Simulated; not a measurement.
**Where Hf_Li puts its levels in the gap of LiF (Fm-3m)**

Wanted: the transition levels of a substitutional impurity in LiF (Fm-3m), from a cell of 54 host atoms with 1 Li taken out and 1 Hf put in.

Main program and level: unnamed code; place-levels on PBEsol runs: charge-transition levels and formation energies with image-charge correction and potential alignment at the atomic sites; PAW set soft_1.

### 1. The starting structure

The cell holds 54 atoms: 26 Li, 27 F and 1 Hf. Cell: a = 8.499 Å, b = 8.499 Å, c = 8.499 Å, α = 60.0°, β = 60.0°, γ = 60.0°. It derives from LiF (space group Fm-3m). Nearest the centre at fractional (0.667, 0.667, 0.333): Hf51 at 0.00 Å, F28 at 2.00 Å, F34 at 2.00 Å, F32 at 2.00 Å, F44 at 2.00 Å, F46 at 2.00 Å, F50 at 2.00 Å, Li13 at 2.83 Å.

Structure file:

```xyz
54
Lattice="0.0000 6.0099 6.0099 6.0099 0.0000 6.0099 6.0099 6.0099 0.0000" Properties=species:S:1:pos:R:3 pbc="T T T"
Li    0.0000    0.0000    0.0000
F     2.0033    2.0033    2.0033
Li    2.0033    2.0033    0.0000
F     4.0066    4.0066    2.0033
Li    4.0066    4.0066    0.0000
F     6.0099    6.0099    2.0033
Li    2.0033    0.0000    2.0033
F     4.0066    2.0033    4.0066
Li    4.0066    2.0033    2.0033
F     6.0099    4.0066    4.0066
Li    6.0099    4.0066    2.0033
F     8.0132    6.0099    4.0066
Li    4.0066    0.0000    4.0066
F     6.0099    2.0033    6.0099
Li    6.0099    2.0033    4.0066
F     8.0132    4.0066    6.0099
Li    8.0132    4.0066    4.0066
F    10.0165    6.0099    6.0099
Li    0.0000    2.0033    2.0033
F     2.0033    4.0066    4.0066
Li    2.0033    4.0066    2.0033
F     4.0066    6.0099    4.0066
Li    4.0066    6.0099    2.0033
F     6.0099    8.0132    4.0066
Li    2.0033    2.0033    4.0066
F     4.0066    4.0066    6.0099
Li    4.0066    4.0066    4.0066
F     6.0099    6.0099    6.0099
Li    6.0099    6.0099    4.0066
F     8.0132    8.0132    6.0099
Li    4.0066    2.0033    6.0099
F     6.0099    4.0066    8.0132
Li    6.0099    4.0066    6.0099
F     8.0132    6.0099    8.0132
Li    8.0132    6.0099    6.0099
F    10.0165    8.0132    8.0132
Li    0.0000    4.0066    4.0066
F     2.0033    6.0099    6.0099
Li    2.0033    6.0099    4.0066
F     4.0066    8.0132    6.0099
Li    4.0066    8.0132    4.0066
F     6.0099   10.0165    6.0099
Li    2.0033    4.0066    6.0099
F     4.0066    6.0099    8.0132
Li    4.0066    6.0099    6.0099
F     6.0099    8.0132    8.0132
Li    6.0099    8.0132    6.0099
F     8.0132   10.0165    8.0132
Li    4.0066    4.0066    8.0132
F     6.0099    6.0099   10.0165
Hf    6.0099    6.0099    8.0132
F     8.0132    8.0132   10.0165
Li    8.0132    8.0132    8.0132
F    10.0165   10.0165   10.0165
```

Known beforehand: the electronic dielectric constant, 2.09, and the static one, 9.46, from a response run on this crystal (DFPT, PBEsol) at that run's own cell.

The cell's shortest repeat is 8.5 Å.

### 2. The runs of each charge state

Levels follow from differences of total energies between charge states, each relaxed by itself.

Random displacements of about 0.05 Å break the site symmetry at the start, so that the relaxation can reach a distorted minimum if there is one. Forces are taken at one point at (¼, ¼, ¼). The cell holds 1 electron more than the neutral one, with a uniform background that keeps it neutral on the whole.

The sampling was tested on the host first: at the k-points planned (1x1x1 shifted 0.25 0.25 0.25) its energy lies 0.006 eV an atom from the dense-mesh value, under the bound of 0.02 eV set for this test; that bounds the host's error, not the defect's.

One state's input; the others differ in charge, spin, start and seed, and in occupations where the table says so.

File qm1.relax_smeared/input.yaml:

```yaml
crystal:
  lattice:
    - [0.0, 2.00329385, 2.00329385]
    - [2.00329385, 0.0, 2.00329385]
    - [2.00329385, 2.00329385, 0.0]
  atoms:
    - { symbol: Li, position: [0.0, 0.0, 0.0] }
    - { symbol: F, position: [0.5, 0.5, 0.5] }
  supercell: [3, 3, 3]
  defects: [{ substitution: { at: 50, symbol: Hf } }]
total_charge: -1
basis:
  ecutwfc: 420
  xc_grid: 2
hamiltonian:
  xc: pbesol
  pseudopotentials: { kind: paw, paw: { folder: soft_1 }, xc_functional: pbe }
kpoints:
  mp_grid: { grid: [1, 1, 1], shift: [0.25, 0.25, 0.25] }
scf:
  occupations: { method: fermi_dirac, width: 0.01 }
  max_iter: 60
output:
  forces: true
  charged_corrections: { epsilon: 2.09, static_epsilon: 9.46 }
relax:
  f_tol: 0.02
  max_steps: 80
  random_displacement: { amplitude: 0.05, seed: 216 }
checkpoint:
  write: "../qm1.relax_smeared.run"
  compress: false
  write_wavefunctions: true
  write_every: 100000
```

The run is started by

```sh
$ dft run input.yaml --threads 4 --pin off --max-ram 7536MiB --backend cpu --events-out ev --progress --plain --runs-dir out
```

The relaxed structure is kept and the sampling changed to a 2×2×2 shifted mesh.

The run of this state that the levels use, under PBEsol:

File qm1.point/input.yaml:

```yaml
crystal:
  checkpoint: "../qm1.relax_smeared.run"
  host: checkpoint
total_charge: -1
basis:
  ecutwfc: 420
  xc_grid: 2
hamiltonian:
  xc: pbesol
  pseudopotentials: { kind: paw, paw: { folder: soft_1 }, xc_functional: pbe }
kpoints:
  mp_grid: { grid: [2, 2, 2], shift: [0.5, 0.5, 0.5] }
scf:
  occupations: { method: fermi_dirac, width: 0.01 }
  max_iter: 60
output:
  forces: true
  eigenvalues: true
  charged_corrections:
    epsilon: 2.09
    static_epsilon: 9.46
    defect_position: [0.666667, 0.666667, 0.333333]
  eigenstates: { localisation: true }
  populations: true
  band_densities: [{ bands: [v1, v1] }, { bands: [c1, c1] }]
  write_density: true
  write_potential: true
  volumetric_format: npy
checkpoint:
  read: "../qm1.relax_smeared.run"
  write: "../qm1.point.run"
  compress: false
  write_wavefunctions: false
  write_every: 100000
```

Relaxations under PBEsol at one point at (¼, ¼, ¼); times on 4 threads of Arm Neoverse V1, shared host:

```csv
charge,moment (μB),occupations,outcome,steps,largest displacement against the far atoms (Å),time
−1,0,fixed,not converged,-,-,16 s
−1,0,fermi-dirac,converged,18,0.72,91 s
0,1,fixed,converged,11,0.37,1.8 min
+1,0,fixed,not converged,-,-,15 s
+1,0,fermi-dirac,converged,14,0.34,68 s
+2,1,fixed,converged,11,0.18,96 s
−1,2,fixed,converged,37,0.89,5.4 min
+1,2,fixed,converged,18,0.27,2.7 min
```

Single points under PBEsol at a 2×2×2 shifted mesh; times on 4 threads of Arm Neoverse V1, shared host:

```csv
charge,moment (μB),occupations,outcome,time
−1,0,fermi-dirac,converged,30 s
0,1,fermi-dirac,converged,60 s
+1,0,fermi-dirac,converged,28 s
+2,1,fermi-dirac,converged,60 s
−1,2,fermi-dirac,converged,70 s
+1,2,fermi-dirac,converged,59 s
```

Distances (Å) from Hf51 to the nearest atoms after relaxation with PBEsol:

```csv
charge,moment (μB),1.,2.,3.,4.,5.,6.
−1,0,F 2.01,F 2.18,F 2.26,F 2.35,F 2.40,F 2.40
−1,2,F 2.08,F 2.19,F 2.22,F 2.33,F 2.36,F 2.42
0,1,F 2.19,F 2.19,F 2.19,F 2.19,F 2.23,F 2.23
+1,0,F 2.10,F 2.10,F 2.10,F 2.11,F 2.11,F 2.11
+1,2,F 2.13,F 2.13,F 2.14,F 2.14,F 2.15,F 2.15
+2,1,F 2.06,F 2.06,F 2.06,F 2.06,F 2.06,F 2.06
```

### 3. Levels against the band edges, PBEsol

A charged cell interacts with its images and the background, and its potential has another zero than the host's. place-levels removes the first by a point-charge model, screened by the static dielectric constant since the ions have relaxed around the charge, and the second by comparing potentials at atoms far from the defect.

The host is a run of the defect-free crystal in the same cutoffs, grids and k-points, so that basis and sampling errors cancel in part in the differences. The host is run in a cell of 2 atoms on a matching mesh. Its band edges are searched through the zone by a band path, so the gap is smaller than, or equal to, that on the mesh. Chemical potentials are energies per atom of Li (bcc) and Hf (hcp), run with the same functional and cutoff.

File levels.point.yaml:

```yaml
host:
  run: host.point.run
states: [qm1.point.run, q0_M1.point.run, qp1.point.run, qp2_M1.point.run, qm1_M2.point.run, qp1_M2.point.run]
geometry_from:
  qm1.point.run: qm1.relax_smeared.run
  q0_M1.point.run: q0_M1.relax.run
  qp1.point.run: qp1.relax_smeared.run
  qp2_M1.point.run: qp2_M1.relax.run
  qm1_M2.point.run: qm1_M2.relax.run
  qp1_M2.point.run: qp1_M2.relax.run
chemical_potentials:
  Li:
    energy: -202.997011
    dataset: <sha256 of the dataset>
  Hf:
    energy: -15598.803721
    dataset: "<sha256 of the dataset>"
epsilon: 2.09
static_epsilon: 9.46
vertical:
  - { from: qm1.point.run, to: qm1.point_neutral.run }
  - { from: qp1.point.run, to: qp1.point_neutral.run }
  - { from: qp2_M1.point.run, to: qp2_M1.point_neutral.run }
  - { from: qm1_M2.point.run, to: qm1_M2.point_neutral.run }
  - { from: qp1_M2.point.run, to: qp1_M2.point_neutral.run }
```

The run is started by

```sh
$ dft place-levels levels.point.yaml -- --threads 4 --pin off --max-ram 7536MiB
```

Numbers of over 12 decimals in the logs are rounded to 6 here.

The log of the run:

```text
[... repeated set-up lines and file paths are left out, and long positions are rounded to six places ...]
(+2/+1) 6.095 eV above the valence edge, 2.963 eV under the conduction edge
(+1/0) 7.340 eV above the valence edge, 1.717 eV under the conduction edge
(0/-1) 8.288 eV above the valence edge, 0.769 eV under the conduction edge
formation energy of charge +2: -4.728 eV with the Fermi level at the valence edge
formation energy of charge +1: +1.367 eV with the Fermi level at the valence edge
formation energy of charge 0: +8.707 eV with the Fermi level at the valence edge
formation energy of charge -1: +16.995 eV with the Fermi level at the valence edge
vertical -1 to 0: no energy, since no alignment is typed
  the change from vertical[0].from (qm1.point.run) to vertical[0].to (qm1.point_neutral.run): by its potential at epsilon 2.09 it stands at 0.659 0.699 0.406, with an rms radius of about 1.8 Å (0.9 1.1 1.2 Å across the planes of the cell's vectors); [...]
vertical +1 to 0: no energy, since no alignment is typed
  the change from vertical[1].from (qp1.point.run) to vertical[1].to (qp1.point_neutral.run): by its potential at epsilon 2.09 it stands at 0.668 0.668 0.332, with an rms radius of about 1.9 Å (1.1 1.1 1.0 Å across the planes of the cell's vectors); [...]
vertical +2 to 0: no energy, since no alignment is typed
  the change from vertical[2].from (qp2_M1.point.run) to vertical[2].to (qp2_M1.point_neutral.run): by its potential at epsilon 2.09 it stands at 0.666 0.666 0.334, with an rms radius of about 2.2 Å (1.4 1.2 1.2 Å across the planes of the cell's vectors); [...]
vertical -1 to 0: no energy, since no alignment is typed
  the change from vertical[3].from (qm1_M2.point.run) to vertical[3].to (qm1_M2.point_neutral.run): by its potential at epsilon 2.09 it stands at 0.607 0.751 0.359, with an rms radius of about 1.9 Å (1.1 1.3 0.9 Å across the planes of the cell's vectors); [...]
vertical +1 to 0: no energy, since no alignment is typed
  the change from vertical[4].from (qp1_M2.point.run) to vertical[4].to (qp1_M2.point_neutral.run): by its potential at epsilon 2.09 it stands at 0.666 0.667 0.334, with an rms radius of about 2.0 Å (1.2 1.2 1.1 Å across the planes of the cell's vectors); [...]
  edges by pbesol, gap 9.057 eV; the host is sampled to repeats of 17.00 Å
  the defect's cells are sampled to repeats of 17.00 Å, like sampling
  charge +2: -42579.6819 eV with its correction of +3.022 eV, at epsilon 9.46, aligned at sites: +0.9304 eV, mean over 21 atomic sites at or beyond 4.25 Å from the defect at [0.6667, 0.6667, 0.3333], with +0.000000 for the charge's moments and without [...]
  charge +1: -42572.5907 eV with its correction of +1.186 eV, at epsilon 9.46, aligned at sites: +0.8954 eV, mean over 21 atomic sites at or beyond 4.25 Å from the defect at [0.6667, 0.6667, 0.3333], with +0.000000 for the charge's moments and without [...]
  charge 0: +0.000 eV for its dipole among its images, +0.000 omitted
  charge -1: -42554.9692 eV with its correction of -0.551 eV, at epsilon 9.46, aligned at sites: +0.8416 eV, mean over 21 atomic sites at or beyond 4.25 Å from the defect at [0.6667, 0.6667, 0.3333], with +0.000000 for the charge's moments and without [...]
  charge +1: states[2] (qp1.point.run) stands 0.257 eV higher, with a moment of 0.00 μB against 2.00
  charge -1: states[0] (qm1.point.run) stands 0.506 eV higher, with a moment of 0.00 μB against 2.00
  states[0] (qm1.point.run): levels filled in part (TS 0.002 eV): its energy is of no whole electron's
  of states[3] (qp2_M1.point.run): it parts from the run at its places by a charge that spreads by about 1.4 Å along one vector (1.2 Å or more is wide), by its potential at epsilon 2.09, taken for that of held ions (one typed too small widens it), where the [...]
  of states[5] (qp1_M2.point.run): its alignment with the host at atomic sites is doubtful: the cell is too small to show whether the defect's potential has decayed: take a larger one
  of states[1] (q0_M1.point.run): its alignment with the host at atomic sites is doubtful: the cell is too small to show whether the defect's potential has decayed: take a larger one
  of states[4] (qm1_M2.point.run): it parts from the run at its places by a charge that spreads by about 1.3 Å along one vector (1.2 Å or more is wide), by its potential at epsilon 2.09, taken for that of held ions (one typed too small widens it), where the [...]
  of states[2] (qp1.point.run): its alignment with the host at atomic sites is doubtful: the cell is too small to show whether the defect's potential has decayed: take a larger one
  of states[0] (qm1.point.run): it parts from the run at its places by a charge that spreads by about 1.2 Å along one vector (1.2 Å or more is wide), by its potential at epsilon 2.09, taken for that of held ions (one typed too small widens it), where the cell [...]
  vertical[0].from (qm1.point.run): levels filled in part (TS 0.002 eV): its energy is of no whole electron's
  of vertical[0].from (qm1.point.run): it parts from the run at its places by a charge that spreads by about 1.2 Å along one vector (1.2 Å or more is wide), by its potential at epsilon 2.09, taken for that of held ions (one typed too small widens it), where [...]
  of vertical[1].to (qp1.point_neutral.run): stability_check_not_made
  of vertical[2].from (qp2_M1.point.run): it parts from the run at its places by a charge that spreads by about 1.4 Å along one vector (1.2 Å or more is wide), by its potential at epsilon 2.09, taken for that of held ions (one typed too small widens it), [...]
  of vertical[2].to (qp2_M1.point_neutral.run): it set out from the moments of a save, which an earlier run chose (saved_moments_taken)
  of vertical[3].from (qm1_M2.point.run): it parts from the run at its places by a charge that spreads by about 1.3 Å along one vector (1.2 Å or more is wide), by its potential at epsilon 2.09, taken for that of held ions (one typed too small widens it), [...]
  of vertical[3].to (qm1_M2.point_neutral.run): it set out from the moments of a save, which an earlier run chose (saved_moments_taken)
  of vertical[4].to (qp1_M2.point_neutral.run): it set out from the moments of a save, which an earlier run chose (saved_moments_taken)
```

It took 0.76 s on 4 threads of Arm Neoverse V1, shared host.

Levels between the charges placed, in eV above the valence top:

```csv
,gap (eV),(+2/+1),(+1/0),(0/−1)
PBEsol,9.06,6.09,7.34,8.29
```

Corrections by state:

```csv
charge,moment (μB),image terms and alignment (eV),band filling (eV),ε used,"over the lowest of its charge, as the program ranks them, band filling apart (eV)"
+2,1.0,3.022,-,9.46,0.000
+1,2.0,1.186,-,9.46,0.000
0,1.0,0.000,-,-,0.000
−1,2.0,-0.551,-,9.46,0.000
+1,0.0,1.190,-,9.46,0.257
−1,0.0,-0.544,-,9.46,0.506
```

The charged structures listed were also run neutral, and place-levels reads from each pair, by the potential or the spins, how wide the charge is by which they differ; that can be the carrier of either run.

```csv
charge,rms radius (Å),spread where it is widest against the cell (Å),wide from (Å),reading
+2,2.2,1.36,1.20,wide
+1,2.0,1.16,1.20,narrow
−1,1.9,1.29,1.20,wide
```

The neutral runs of these pairs need not share the spin of the lowest neutral state, and very wide values only mean spread over the cell.

From the program's caveats on the states, each cut to its opening words:

- charge +2 (1 μB): it parts from the run at its places by a charge that spreads by about 1.4 Å along one vector (1.2 Å or more is wide), by its potential at epsilon 2.09, taken [...]
- charge +2 (1 μB), +1 (2 μB), 0 (1 μB), −1 (2 μB), +1, −1: its alignment with the host at atomic sites is doubtful: the cell is too small to show whether the defect's potential has decayed: take a larger one
- charge −1 (2 μB): it parts from the run at its places by a charge that spreads by about 1.3 Å along one vector (1.2 Å or more is wide), by its potential at epsilon 2.09, taken [...]
- charge −1: it parts from the run at its places by a charge that spreads by about 1.2 Å along one vector (1.2 Å or more is wide), by its potential at epsilon 2.09, taken [...]
- charge −1: the far atoms show a dipole or second moment of the defect's charge, for which the correction takes or leaves out 0.389 eV: further moments aren't read, and [...]

The host's formation energy from the elements is -2.957 eV per atom; it sets how far the chemical potentials can move.

Limit set by the element alone; other compounds of these elements are not counted. Chemical potentials from the elements' reference states: F 0.00 eV, Li -5.91 eV, Hf 0.00 eV. Formation energy by charge state (F-rich; gap 9.06 eV):

```csv
charge,at valence top (eV),at conduction bottom (eV),correction included (eV)
+2,-10.64,7.47,3.02
+1,-4.55,4.51,1.19
0,2.79,2.79,0.00
−1,11.08,2.02,-0.55
```

(Fermi level (eV), lowest formation energy (eV)): (0.00, -10.64), (0.82, -9.00), (1.65, -7.35), (2.47, -5.71), (3.29, -4.06), (4.11, -2.41), (4.94, -0.75), (5.77, 0.89), (6.59, 2.04), (7.41, 2.79), (8.23, 2.79), (9.06, 2.02)

Limit set by the element alone; other compounds of these elements are not counted. Chemical potentials from the elements' reference states: Li 0.00 eV, F -5.91 eV, Hf 0.00 eV. Formation energies (Li-rich), with the Fermi level at the valence top and at the conduction bottom (gap 9.06 eV):

```csv
charge,at valence top (eV),at conduction bottom (eV),correction included (eV)
+2,-4.73,13.39,3.02
+1,1.37,10.42,1.19
0,8.71,8.71,0.00
−1,16.99,7.94,-0.55
```

Fermi level (eV), lowest formation energy (eV) and a bar from the least value:
```
     0.00      -4.73 
     0.82      -3.08 ####
     1.65      -1.44 #######
     2.47       0.21 ###########
     3.29       1.85 ###############
     4.11       3.50 ##################
     4.94       5.16 ######################
     5.77       6.81 ##########################
     6.59       7.96 ############################
     7.41       8.71 ##############################
     8.23       8.71 ##############################
     9.06       7.94 ############################
```

### 4. Outcome

| Quantity | Value |
| --- | --- |
| gap of the host | 9.06 eV (PBEsol) |
| level (plus 2/plus 1) | 6.09 eV above the valence top |
| level (plus 1/0) | 7.34 eV above the valence top |
| level (0/minus 1) | 8.29 eV above the valence top |
| lowest of the charges placed, just above the valence top (0.02 eV) | +2 |
| lowest of the charges placed, just below the conduction bottom (0.02 eV) | −1 |
| lowest formation energy at mid-gap of the charges run, F-rich | -1.58 eV |
| lowest formation energy at mid-gap of the charges run, Li-rich | 4.33 eV |

In words: Of the charges placed (−1, 0, +1 and +2), the lowest changes at 6.09 eV (+2/+1), 7.34 eV (+1/0) and 8.29 eV (0/−1) above the valence top, in a gap of 9.06 eV. Charges above +2 and below −1 were not placed, so these runs say nothing of levels that involve them. States placed: +2 at 1 μB; +1 at 2 μB and 0 μB; 0 at 1 μB; −1 at 2 μB and 0 μB. Other spin states or structures, where not listed, weren't placed. Corrections reach 3.0 eV, so the cell is small for these charges and their levels are rough. Hf is taken at its element; compounds, which aren't counted here, bound the chemical potentials and would shift these formation energies. The program doubts the alignment of potentials for at least one state, a sign that the cell is small. Limits: the images are only 8.5 Å apart; PBEsol makes the gap too small and tends to spread out bound carriers; where a gas molecule sets a chemical potential or the host's formation energy, its binding is uncorrected; spin–orbit coupling, which can matter with heavy atoms, is left out.

[Logs are printed without paths, hosts, clocks, repeated set-up lines and the standing remarks that a program may print on its own settings, such as how far it seeks lower states.]

[Hosts, paths, dates, database ids (printed as entryN), source tags and the programs' standing remarks are cut or masked in the printed files.]

[Where a table of states has a column of steps, it counts the stored structures, which are thinned; the runs took as many ionic steps or more.]

[A defect's name tells the site on which it was built; relaxed atoms can leave that site.]

[For some hosts the program warned that the k-mesh of the response run may be too coarse for force constants and the static dielectric constant; such warnings are not shown here.]
